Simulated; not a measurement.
# K3CO, mode at Γ of 43.5i cm⁻¹, pattern of space group no. 44: energy from the parent against largest atomic shift, fitted and tested on a withheld row

System: K3CO, mode at Γ of 43.5i cm⁻¹, pattern of space group no. 44, 6 K, 2 C and 2 O in the cell. Cell as run: a = 7.238, b = 7.238, c = 7.238 Å, angles 90.0, 60.0, 60.0°, 10 atoms. From the study “What K3CO (Pm-3m) distorts into”.

Method: DFT PBEsol, scalar-relativistic, plane waves, PAW; PAW set soft_1. Settings shared by all rows: cutoff 420 eV, 6×6×6 k-mesh, Gaussian occupations, smearing width 0.02 eV. How so shallow a well moves with the k mesh was not tested. Each path keeps the symmetry of its pattern, so a lower phase may lie along a pattern not tried.

Computed values, one withheld:

| largest atomic shift (Å) | energy from the parent (meV/atom) |
| --- | --- |
| 0 | 0.000 |
| 0.04 | -0.011 |
| 0.08 | -0.041 |
| 0.14 | -0.117 |
| 0.22 | ? |
| 0.32 | -0.312 |
| 0.45 | 0.144 |
| 0.6 | 2.603 |

Q: Fit the rows given and predict the energy from the parent at largest atomic shift = 0.22 Å.

**Law.** Measured from the parent, where it is zero, the energy is expanded in even powers of the amplitude, as for a mode whose two signs are alike. In symbols, E = c2 u² + c4 u⁴ + c6 u⁶, with energy from the parent in meV/atom.

**Fit.** Least squares on 6 rows gives c2 = -6.59199, c4 = 33.0746 and c6 = 14.7812.

| largest atomic shift (Å) | computed | fit | computed − fit |
| --- | --- | --- | --- |
| 0.04 | -0.011 | -0.0105 | -0.0005 |
| 0.08 | -0.041 | -0.0408 | -0.0002 |
| 0.14 | -0.117 | -0.1164 | -0.0006 |
| 0.32 | -0.312 | -0.3123 | 0.0003 |
| 0.45 | 0.144 | 0.1441 | -0.0001 |
| 0.6 | 2.603 | 2.6030 | 0.0000 |

The quadratic term is negative, so the parent is unstable along this mode; the fit's minimum lies at u = 0.306 Å, 0.315 meV/atom down.

**Prediction.** At largest atomic shift = 0.22 Å the law predicts -0.2399 meV/atom. The computed value is -0.241 meV/atom, 0.0011 below the prediction. The row lies between fitted rows, so this is an interpolation. The miss is 3 times the rms residual of the fit, 0.0004.

Measured cost of this study's runs, whether or not they are used above (PBEsol, spin-polarised, K3CO, cutoff 420 eV), all on 4 threads of Arm Neoverse V1, shared host:

| run | atoms | k-mesh | runs | wall time |
| --- | --- | --- | --- | --- |
| SCF | 5 | 6×6×6 | 1 | 3.7 s |
| SCF | 10 | 6×6×6 | 49 | 5.8 to 53 s each |
| SCF | 10 | 6×6×4 | 1 | 14 s |
| SCF | 10 | 4×4×4 | 1 | 4.6 s |
| cell relaxation | 10 | 6×6×6 | 12 | 12 s to 4.8 min each |
| DFPT phonons and Raman tensors | 10 | 6×6×6 | 1 | 31 min |

[Hosts, paths, dates, database ids (printed as entryN), source tags and the programs' standing remarks are cut or masked in the printed files.]
